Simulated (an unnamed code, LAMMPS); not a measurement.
# Settings and their price: glassy 70SiO2-16B2O3-7Na2O-7K2O (mol %) (146 atoms)

Density of this cell: 2.33 g/cm³. The cell holds 146 atoms: 31 Si, 14 B, 6 Na, 6 K and 89 O. Its edges and angles: a = 12.609 Å, b = 12.609 Å, c = 12.609 Å, α = 90.0°, β = 90.0°, γ = 90.0°. 146 atoms (31 Si, 14 B, 6 Na, 6 K, 89 O) placed at random at 2.25 g/cm³, melted at 3000 K for 20 ps at fixed volume with the Buckingham and Coulomb pair potential of Guillot and Sator (Geochim. Cosmochim. Acta 71, 1249 (2007)) with the boron terms of Wang et al. (J. Non-Cryst. Solids 498, 294 (2018)). Quenched from 3000 K to 300 K at 20 K/ps and fixed volume, held 10 ps at zero pressure.

Geometry: as in the input.

Reference run: Kohn-Sham DFT, PBE, PAW (set soft_2), plane waves (unnamed code), cutoff 420 eV, Γ point, fixed occupations.

```
r.m.s. force component                           : 1.179 eV/Å
pressure                                         : -1.201 GPa
gap (highest filled to lowest empty level) : 0.8399 eV
SCF cycles                                       : 11
time                                             : 37 s on 8 threads of Arm Neoverse V1, shared host
```

Q: Estimate how much each variant changes the results, and its time and memory.
- k-mesh 2×2×2
- functional LDA
- cutoff 250 eV
- functional r2SCAN (500 eV)
- functional revPBE
- own harder PAW set (930 eV)
- cutoff 200 eV
- accuracy = "low", basis.precision = "f64" and scf.eigensolver.kind = "davidson"

Differences are against the plane-wave reference (Kohn-Sham DFT, PBE, PAW (set soft_2), plane waves), whose r.m.s. force component is 1.18 eV/Å. Energies are set beside the reference only for runs with its functional, potentials and electron count. The program adds a Pulay correction for the finite basis to its stress, so pressure follows the cutoff otherwise than in a code without one. Times are for 8 threads of Arm Neoverse V1, shared host. The reference's time includes grids, which some other runs skip.

| run | Δ force, r.m.s. (meV/Å) | share of r.m.s. force (%) | Δ energy (meV/atom) | Δ pressure (GPa) | Δ gap (eV) | cycles | time | host memory (GiB) |
| --- | --- | --- | --- | --- | --- | --- | --- | --- |
| reference | - | - | - | - | - | 11 | 37 s | 3.2 |
| k-mesh 2×2×2 | 1.9 | 0.161 | -0.255 | 0.0027 | 0.0065 | 11 | 5.9 min | 11 |
| functional LDA | 172 | 14.6 | - | -6.23 | -0.045 | 12 | 32 s | 2.9 |
| cutoff 250 eV | 185 | 15.7 | 1206 | 2.68 | -0.0041 | 12 | 20 s | 1.7 |
| functional r2SCAN (500 eV) | 141 | 11.9 | - | -4.30 | 0.406 | 11 | 72 s | 6.1 |
| functional revPBE | 51.5 | 4.37 | - | 2.26 | 0.117 | 11 | 32 s | 3.2 |
| own harder PAW set (930 eV) | 4.94 | 0.419 | - | -0.0425 | -0.0014 | 15 | 2.1 min | 9.6 |
| cutoff 200 eV | 282 | 24.0 | 4242 | 2.91 | 0.016 | 12 | 16 s | 1.4 |
| accuracy = "low", basis.precision = "f64" and scf.eigensolver.kind = "davidson" | 0.006 | 5.0e-4 | 0 | 0 | 1.0e-4 | 11 | 89 s | 3.6 |

Among the changes of functional, dispersion, potentials or spin set against this reference, functional LDA moves the forces most, by 172 meV/Å r.m.s. (15 %). Among numerical settings the force difference runs from 0.006 meV/Å (accuracy = "low", basis.precision = "f64" and scf.eigensolver.kind = "davidson") to 282 meV/Å (cutoff 200 eV). 

[Logs are printed without paths, hosts, clocks, repeated set-up lines and the standing remarks that a program may print on its own settings, such as how far it seeks lower states.]

[Hosts, paths, dates, database ids (printed as entryN), source tags and the programs' standing remarks are cut or masked in the printed files.]
